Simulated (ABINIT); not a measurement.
VBiO4 (Clinobisvanite), treated twice.

The structure is monoclinic, space group C2/c (No. 15). The conventional cell has a = 7.247 Å, b = 11.697 Å, c = 5.090 Å, α = 90.00°, β = 134.22°, γ = 90.00°. Nearest to V lie 4 O at 1.69 to 1.77 Å. Nearest to Bi lie 8 O at 2.35 to 2.63 Å. Nearest to O lie 1 V at 1.77 Å and 2 Bi at 2.35 to 2.37 Å. O has 1 V at 1.69 Å and 2 Bi at 2.52 to 2.63 Å nearest. Farther neighbours and most contacts between anions are not listed.

```
V Bi O
1.0
     3.62358   -5.84860    0.00000
     3.62358    5.84860    0.00000
    -3.55001    0.00000    3.64739
V Bi O
2 2 8
Cartesian
  0.9611 -4.3280 2.7355
  2.7361 4.3280 0.9118
  0.9611 1.5616 2.7355
  2.7361 -1.5616 0.9118
  2.4175 -3.4132 2.3300
  -0.4954 -3.4132 3.1411
  1.2796 3.4132 1.3174
  4.1926 3.4132 0.5063
  2.3896 -0.5930 3.2082
  -0.4675 -0.5930 2.2628
  1.3076 0.5930 0.4391
  4.1646 0.5930 1.3846
```

The cell and positions come from the Crystallography Open Database and are kept as given unless a step says otherwise. Spin-orbit coupling is left out unless a run names it.

The first (ABINIT, G0W0 on LDA, norm-conserving files, 2×2×4 mesh, 143 bands, screening to 89.8 eV, Godby-Needs plasmon pole) moved the gap on the mesh from 2.32 eV to 3.71 eV.

Q: What gap does the second give (ABINIT, evGW on LDA, norm-conserving files, 2×2×4 mesh, 143 bands, screening to 89.8 eV, Godby-Needs plasmon pole, carried to self-consistency)?

4.37 eV, that is +0.66 eV from the first. Updating W too weakens the screening and widens the gap further.

The 2×2×4 mesh is coarse for this cell, which bears on the long-range parts of exchange and screening.

Where an edge is built on 6p states of lead, bismuth or thallium, scalar-relativistic gaps usually stand too wide, by a few tenths to over one eV.

Wall times in the study that this comes from, which may hold more runs than are used here (ABINIT, LDA, VBiO4, 12 atoms, cutoff 42 Ha), all on 4 MPI ranks of Arm Neoverse V2, shared host:

| run | k-mesh | bands | screening cutoff | frequencies | runs | wall time |
| --- | --- | --- | --- | --- | --- | --- |
| SCF | 4×4×4 | – | – | – | 1 | 7.1 min |
| states at fixed density | 2×2×4 | 157 | – | – | 1 | 4.2 min |
| screening | 2×2×4 | 143 | 3.3 Ha | plasmon pole | 1 | 4.7 min |
| G0W0 self-energy | 2×2×4 | 143 | 3.3 Ha | plasmon pole | 1 | 34 s |
| screening, one cycle | 2×2×4 | 143 | 3.3 Ha | plasmon pole | 6 | 88 s to 3.5 min each |
| evGW self-energy, one cycle | 2×2×4 | 143 | 3.3 Ha | plasmon pole | 3 | 10 min each |

Each time is that of one step. Some steps read the files of earlier runs, which need not all be listed here.

[Paths, hosts, dates, memory and timing lines, banners, echoed tables and standing remarks are left out of the program output.]

[Logs are printed without paths, hosts, clocks, repeated set-up lines and the standing remarks that a program may print on its own settings, such as how far it seeks lower states.]

[Runs of the session that timed out or met a known fault of the program may be left out.]

[Hosts, paths, dates, database ids (printed as entryN), source tags and the programs' standing remarks are cut or masked in the printed files.]

[G0W0 gaps are taken among the corrected bands and points alone; a level outside them can change the order at an edge.]

[Where the unnamed code stands beside ABINIT at settings called matched, ABINIT's density can come from a denser mesh and the files from another edition; pairs whose starting gaps differed by over 0.03 eV were left out, so agreement reads better than it is.]
